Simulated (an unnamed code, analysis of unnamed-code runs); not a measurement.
# Where V_Br puts its levels in the gap of LiBr (Fm-3m)

Wanted: the transition levels of a vacancy in LiBr (Fm-3m), from a cell of 64 host atoms with 1 Br taken out.

Method: place-levels on PBE runs: charge-transition levels and formation energies with image-charge correction and potential alignment at the atomic sites, in the unnamed code.

**1. Set-up**

The cell holds 63 atoms: 32 Li and 31 Br. Its edges and angles: a = 11.018 Å, b = 11.018 Å, c = 11.018 Å, α = 90.0°, β = 90.0°, γ = 90.0°. It derives from LiBr (space group Fm-3m). Nearest the centre at fractional (0.250, 0.500, 0.500): Li28 at 2.75 Å, Li27 at 2.75 Å, Li12 at 2.75 Å, Li19 at 2.75 Å, Li25 at 2.75 Å, Li56 at 2.75 Å, Br24 at 3.90 Å, Br16 at 3.90 Å.

As a file:

```xyz
63
Lattice="11.0178 0.0000 0.0000 0.0000 11.0178 0.0000 0.0000 0.0000 11.0178" Properties=species:S:1:pos:R:3 pbc="T T T"
Li    0.0000    0.0000    0.0000
Li    0.0000    2.7544    2.7544
Li    2.7544    0.0000    2.7544
Li    2.7544    2.7544    0.0000
Br    0.0000    0.0000    2.7544
Br    0.0000    2.7544    0.0000
Br    2.7544    0.0000    0.0000
Br    2.7544    2.7544    2.7544
Li    0.0000    0.0000    5.5089
Li    0.0000    2.7544    8.2633
Li    2.7544    0.0000    8.2633
Li    2.7544    2.7544    5.5089
Br    0.0000    0.0000    8.2633
Br    0.0000    2.7544    5.5089
Br    2.7544    0.0000    5.5089
Br    2.7544    2.7544    8.2633
Li    0.0000    5.5089    0.0000
Li    0.0000    8.2633    2.7544
Li    2.7544    5.5089    2.7544
Li    2.7544    8.2633    0.0000
Br    0.0000    5.5089    2.7544
Br    0.0000    8.2633    0.0000
Br    2.7544    5.5089    0.0000
Br    2.7544    8.2633    2.7544
Li    0.0000    5.5089    5.5089
Li    0.0000    8.2633    8.2633
Li    2.7544    5.5089    8.2633
Li    2.7544    8.2633    5.5089
Br    0.0000    5.5089    8.2633
Br    0.0000    8.2633    5.5089
Br    2.7544    8.2633    8.2633
Li    5.5089    0.0000    0.0000
Li    5.5089    2.7544    2.7544
Li    8.2633    0.0000    2.7544
Li    8.2633    2.7544    0.0000
Br    5.5089    0.0000    2.7544
Br    5.5089    2.7544    0.0000
Br    8.2633    0.0000    0.0000
Br    8.2633    2.7544    2.7544
Li    5.5089    0.0000    5.5089
Li    5.5089    2.7544    8.2633
Li    8.2633    0.0000    8.2633
Li    8.2633    2.7544    5.5089
Br    5.5089    0.0000    8.2633
Br    5.5089    2.7544    5.5089
Br    8.2633    0.0000    5.5089
Br    8.2633    2.7544    8.2633
Li    5.5089    5.5089    0.0000
Li    5.5089    8.2633    2.7544
Li    8.2633    5.5089    2.7544
Li    8.2633    8.2633    0.0000
Br    5.5089    5.5089    2.7544
Br    5.5089    8.2633    0.0000
Br    8.2633    5.5089    0.0000
Br    8.2633    8.2633    2.7544
Li    5.5089    5.5089    5.5089
Li    5.5089    8.2633    8.2633
Li    8.2633    5.5089    8.2633
Li    8.2633    8.2633    5.5089
Br    5.5089    5.5089    8.2633
Br    5.5089    8.2633    5.5089
Br    8.2633    5.5089    5.5089
Br    8.2633    8.2633    8.2633
```

Screening for the image-charge correction: ε∞ = 3.56, ε0 = 12.63, from a response run on this crystal (DFPT, PBEsol) at that run's own cell.

The cell's shortest repeat is 11.0 Å.

**2. Charge states**

Levels follow from differences of total energies between charge states, each relaxed by itself.

Each atom starts 0.05 Å or so off its site in a random direction: a symmetric start keeps its symmetry, and would miss off-centre moves and Jahn–Teller distortions. Forces are taken at the zone centre alone. The cell holds 1 electron fewer than the neutral one, with a uniform background that keeps it neutral on the whole.

The sampling was tested on the host first: at the k-points planned (1x1x1 Gamma-centred) its energy lies 0.009 eV an atom from the dense-mesh value, under the bound of 0.02 eV set for this test; that bounds the host's error, not the defect's.

One of the inputs; charge, spin and start change from state to state.

The input, qp1.relax_smeared/input.yaml:

```yaml
crystal:
  lattice:
    - [5.50888044, 0.0, 0.0]
    - [0.0, 5.50888044, 0.0]
    - [0.0, 0.0, 5.50888044]
  atoms:
    - { symbol: Li, position: [0.0, 0.0, 0.0] }
    - { symbol: Li, position: [0.0, 0.5, 0.5] }
    - { symbol: Li, position: [0.5, 0.0, 0.5] }
    - { symbol: Li, position: [0.5, 0.5, 0.0] }
    - { symbol: Br, position: [0.0, 0.0, 0.5] }
    - { symbol: Br, position: [0.0, 0.5, 0.0] }
    - { symbol: Br, position: [0.5, 0.0, 0.0] }
    - { symbol: Br, position: [0.5, 0.5, 0.5] }
  supercell: [2, 2, 2]
  defects: [{ vacancy: 30 }]
total_charge: 1
basis:
  ecutwfc: 420
  xc_grid: 2
hamiltonian:
  xc: pbe
kpoints:
  mp_grid: { grid: [1, 1, 1] }
scf:
  occupations: { method: fermi_dirac, width: 0.01 }
  max_iter: 100
output:
  forces: true
  charged_corrections: { epsilon: 3.56, static_epsilon: 12.63 }
relax:
  f_tol: 0.01
  max_steps: 80
  random_displacement: { amplitude: 0.05, seed: 7 }
checkpoint:
  write: "../qp1.relax_smeared.run"
  compress: false
  write_wavefunctions: true
  write_every: 100000
```

Launch:

```
dft run input.yaml --threads 4 --pin off --max-ram 7536MiB --backend cpu --events-out ev --progress --plain --runs-dir out
```

The run of this state that the levels use, under PBE:

The input, qp1.point/input.yaml:

```yaml
crystal:
  checkpoint: "../qp1.relax_smeared.run"
  host: checkpoint
total_charge: 1
basis:
  ecutwfc: 420
  xc_grid: 2
hamiltonian:
  xc: pbe
kpoints:
  mp_grid: { grid: [1, 1, 1] }
scf:
  occupations: { method: fermi_dirac, width: 0.01 }
  max_iter: 100
output:
  forces: true
  eigenvalues: true
  charged_corrections:
    epsilon: 3.56
    static_epsilon: 12.63
    defect_position: [0.25, 0.5, 0.5]
  eigenstates: { localisation: true }
  populations: true
  band_densities: [{ bands: [v1, v1] }, { bands: [c1, c1] }]
  write_density: true
  write_potential: true
  volumetric_format: npy
checkpoint:
  read: "../qp1.relax_smeared.run"
  write: "../qp1.point.run"
  compress: false
  write_wavefunctions: false
  write_every: 100000
```

Relaxations under PBE at the zone centre alone; times on 4 threads of AMD EPYC 7R13 (Zen 3), shared host:

```csv
charge,moment (μB),occupations,outcome,steps,largest displacement against the far atoms (Å),time
+1,0,fermi-dirac,converged,4,0.25,16 s
0,1,fermi-dirac,converged,4,0.03,34 s
```

Single points under PBE at the zone centre alone; times on 4 threads of AMD EPYC 7R13 (Zen 3), shared host:

```
charge  moment (μB)  occupations    outcome   time
    +1            0  fermi-dirac  converged  4.4 s
     0            1  fermi-dirac  converged   14 s
```

Distances (Å) from the ideal centre to the nearest atoms after relaxation with PBE:

```csv
charge,moment (μB),1.,2.,3.,4.,5.,6.
0,1,Li 2.74,Li 2.75,Li 2.75,Li 2.75,Li 2.75,Li 2.75
+1,0,Li 3.00,Li 3.00,Li 3.01,Li 3.01,Li 3.01,Li 3.02
```

**3. Levels against the band edges, PBE**

A charged cell interacts with its images and the background, and its potential has another zero than the host's. place-levels removes the first by a point-charge model, screened by the static dielectric constant since the ions have relaxed around the charge, and the second by comparing potentials at atoms far from the defect.

The host is a run of the defect-free crystal in the same cutoffs, grids and k-points, so that basis and sampling errors cancel in part in the differences. Its band edges come from a run of the primitive cell that searches the zone for them. Chemical potentials are energies per atom of Br (solid Br2 (Cmce)), run with the same functional and cutoff.

The input, levels.point.yaml:

```yaml
host:
  run: host.point.run
  levels_from: { run: edges.point.run }
states: [qp1.point.run, q0_M1.point.run]
geometry_from:
  qp1.point.run: qp1.relax_smeared.run
  q0_M1.point.run: q0_M1.relax_smeared.run
chemical_potentials:
  Br:
    energy: -2783.181361
    dataset: "<sha256 of the dataset>"
epsilon: 3.56
static_epsilon: 12.63
vertical:
  - { from: qp1.point.run, to: qp1.point_neutral.run }
```

Launch:

```
dft place-levels levels.point.yaml -- --threads 4 --pin off --max-ram 7536MiB
```

Numbers of over 12 decimals in the logs are rounded to 6 here.

Output:

```text
[... repeated set-up lines and file paths are left out, and long positions are rounded to six places ...]
(+1/0) 3.875 eV above the valence edge, 1.040 eV under the conduction edge
formation energy of charge +1: -0.083 eV with the Fermi level at the valence edge
formation energy of charge 0: +3.792 eV with the Fermi level at the valence edge
vertical +1 to 0: no energy, since no alignment is typed
  the change from vertical[0].from (qp1.point.run) to vertical[0].to (qp1.point_neutral.run): by its potential at epsilon 3.56 it stands at 0.250 0.499 0.500, with an rms radius of about 3.1 Å (1.8 1.8 1.8 Å across the planes of the cell's vectors); [...]
  edges by pbe of host.levels_from (edges.point.run), its mesh sampled to repeats of 35.06 Å (the valence edge -0.008 eV and the conduction edge -0.008 eV from those of the host's own run), gap 4.915 eV; the host is sampled to repeats of 11.02 Å
  the defect's cells are sampled to repeats of 11.02 Å, like sampling
  charge +1: -92929.0537 eV with its correction of -0.078 eV, at epsilon 12.63, aligned at sites: -0.2246 eV, mean over 37 atomic sites at or beyond 5.51 Å from the defect at [0.2500, 0.5000, 0.5000], with +0.000000 for the charge's moments and without [...]
  charge 0: +0.000 eV for its dipole among its images, +0.000 omitted
  of states[0] (qp1.point.run): its only k-point is the zone centre, where a defect's energies can be off by tenths of an eV or more: see "From the zone centre to a mesh" in the quickstart
  of states[1] (q0_M1.point.run): its only k-point is the zone centre, where a defect's energies can be off by tenths of an eV or more: see "From the zone centre to a mesh" in the quickstart; stability_check_not_made
  of vertical[0].from (qp1.point.run): its only k-point is the zone centre, where a defect's energies can be off by tenths of an eV or more: see "From the zone centre to a mesh" in the quickstart
  of vertical[0].to (qp1.point_neutral.run): its only k-point is the zone centre, where a defect's energies can be off by tenths of an eV or more: see "From the zone centre to a mesh" in the quickstart
```

Wall time 0.2 s (4 threads of AMD EPYC 7R13 (Zen 3), shared host).

Levels between the charges placed, in eV above the valence top:

```
     gap (eV)  (+1/0)
PBE      4.91    3.87
```

Corrections by state:

```
charge  moment (μB)  image terms and alignment (eV)  band filling (eV)  ε used  over the lowest of its charge, as the program ranks them, band filling apart (eV)
    +1          0.0                          -0.078                  -   12.63                                                                              0.000
     0          1.0                           0.000                  -       -                                                                              0.000
```

The charged structures listed were also run neutral, and place-levels reads from each pair, by the potential or the spins, how wide the charge is by which they differ; that can be the carrier of either run.

```
charge  rms radius (Å)  spread where it is widest against the cell (Å)  wide from (Å)  reading
    +1             3.1                                            1.79           1.91   narrow
```

The neutral runs of these pairs need not share the spin of the lowest neutral state, and very wide values only mean spread over the cell.

From the program's caveats on the states, each cut to its opening words:

- charge +1, 0 (1 μB): its only k-point is the zone centre, where a defect's energies can be off by tenths of an eV or more
- charge 0 (1 μB): flagged: stability check not made

The host's formation energy from the elements is -1.546 eV per atom; it sets how far the chemical potentials can move.

Limit set by the element alone; other compounds of these elements are not counted. Chemical potentials from the elements' reference states: Br 0.00 eV, Li -3.09 eV. Formation energies (Br-rich), with the Fermi level at the valence top and at the conduction bottom (gap 4.91 eV):

| charge | at valence top (eV) | at conduction bottom (eV) | correction included (eV) |
| --- | --- | --- | --- |
| +1 | -0.08 | 4.83 | -0.08 |
| 0 | 3.79 | 3.79 | 0.00 |

```tsv
Fermi level (eV)	lowest formation energy (eV)
0.00	-0.08
0.45	0.36
0.89	0.81
1.34	1.26
1.79	1.70
2.23	2.15
2.68	2.60
3.13	3.05
3.58	3.49
4.02	3.79
4.47	3.79
4.91	3.79
```

Limit set by the element alone; other compounds of these elements are not counted. Chemical potentials from the elements' reference states: Li 0.00 eV, Br -3.09 eV. Formation energies (Li-rich), with the Fermi level at the valence top and at the conduction bottom (gap 4.91 eV):

```
charge  at valence top (eV)  at conduction bottom (eV)  correction included (eV)
    +1                -3.18                       1.74                     -0.08
     0                 0.70                       0.70                      0.00
```

Fermi level (eV), lowest formation energy (eV) and a bar from the least value:
```
     0.00      -3.18 
     0.45      -2.73 ###
     0.89      -2.28 #######
     1.34      -1.84 ##########
     1.79      -1.39 ##############
     2.23      -0.94 #################
     2.68      -0.49 #####################
     3.13      -0.05 ########################
     3.58       0.40 ############################
     4.02       0.70 ##############################
     4.47       0.70 ##############################
     4.91       0.70 ##############################
```

**4. Results**

```json
{"gap of the host": "4.91 eV (PBE)", "level (plus 1/0)": "3.87 eV above the valence top", "lowest of the charges placed, just above the valence top (0.02 eV)": "+1", "lowest of the charges placed, just below the conduction bottom (0.02 eV)": "0", "lowest formation energy at mid-gap of the charges run, Br-rich": "2.37 eV", "lowest formation energy at mid-gap of the charges run, Li-rich": "-0.72 eV"}
```

Of the charges placed (0 and +1), the lowest changes at 3.87 eV (+1/0) above the valence top, in a gap of 4.91 eV. Charges above +1 and below 0 were not placed, so these runs say nothing of levels that involve them. States placed: +1 at 0 μB; 0 at 1 μB. Other spin states or structures, where not listed, weren't placed. What this leaves open: sampling at the zone centre alone can move energies of charged and open-shell states by tenths of an eV or more in cells of this size; PBE makes the gap too small and tends to spread out bound carriers.

[Logs are printed without paths, hosts, clocks, repeated set-up lines and the standing remarks that a program may print on its own settings, such as how far it seeks lower states.]

[Hosts, paths, dates, database ids (printed as entryN), source tags and the programs' standing remarks are cut or masked in the printed files.]

[Where a table of states has a column of steps, it counts the stored structures, which are thinned; the runs took as many ionic steps or more.]

[A defect's name tells the site on which it was built; relaxed atoms can leave that site.]

[For some hosts the program warned that the k-mesh of the response run may be too coarse for force constants and the static dielectric constant; such warnings are not shown here.]
